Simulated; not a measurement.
```xyz
2
Lattice="0.000 3.055 3.055 3.055 0.000 3.055 3.055 3.055 0.000" Properties=species:S:1:pos:R:3 pbc="T T T" subject="LaAs (Fm-3m): phonons and vibrational spectra" method="DFT PBEsol, scalar-relativistic, plane waves, PAW; PAW set soft_1" program="unnamed code" settings_of_one_run="cutoff 420 eV, 12×12×12 k-mesh, 4×4×4 q-mesh, Methfessel-Paxton occupations, smearing width 0.2 eV, PAW set soft 1" cost="4 runs, 7.3 min in all on 4 threads of Arm Neoverse V1, shared host (the runs of this entry)" notes="The program’s warnings: eigensolver not converged. With no gap, or one that is small against the smearing, the frequencies hang on the k mesh and the smearing, most of all near Kohn anomalies. A semilocal functional can close a gap that the real compound would have, so the metallic treatment may be an artefact of the level. Spin-orbit coupling is left out, which can matter for the heavy elements here. The PAW files were made for PBE and serve the other functionals too. A phonon run warned that its eigensolver left some bands unconverged in a pass. These are harmonic frequencies at zero temperature: anharmonic shifts, linewidths and thermal expansion are left out." space_group_after_relaxation_within_0p01_a="Fm-3m" volume_per_atom="28.5 Å³" electronic_character="no gap on this mesh" highest_optical_mode_at_the_zone_centre_no_lo_to_term="126 cm⁻¹" lowest_optical_zone_centre_mode="126 cm⁻¹" lowest_mode_on_the_q_mesh_acoustic_modes_at_gamma_apart="52.1 cm⁻¹" highest_frequency_on_the_path_or_at_a_solved_wavevector="194 cm⁻¹" zero_point_energy_per_atom="22.9 meV" heat_capacity_at_300_k="24.2 J/(mol atoms K)" vibrational_entropy_at_300_k="39.5 J/(mol atoms K)" debye_temperature_second_moment="237 K" imaginary_modes_on_the_4x4x4_q_mesh="none"
La    3.055    3.055    3.055
As    0.000    0.000    0.000
```

[Logs are printed without paths, hosts, clocks, repeated set-up lines and the standing remarks that a program may print on its own settings, such as how far it seeks lower states.]

[Hosts, paths, dates, database ids (printed as entryN), source tags and the programs' standing remarks are cut or masked in the printed files.]
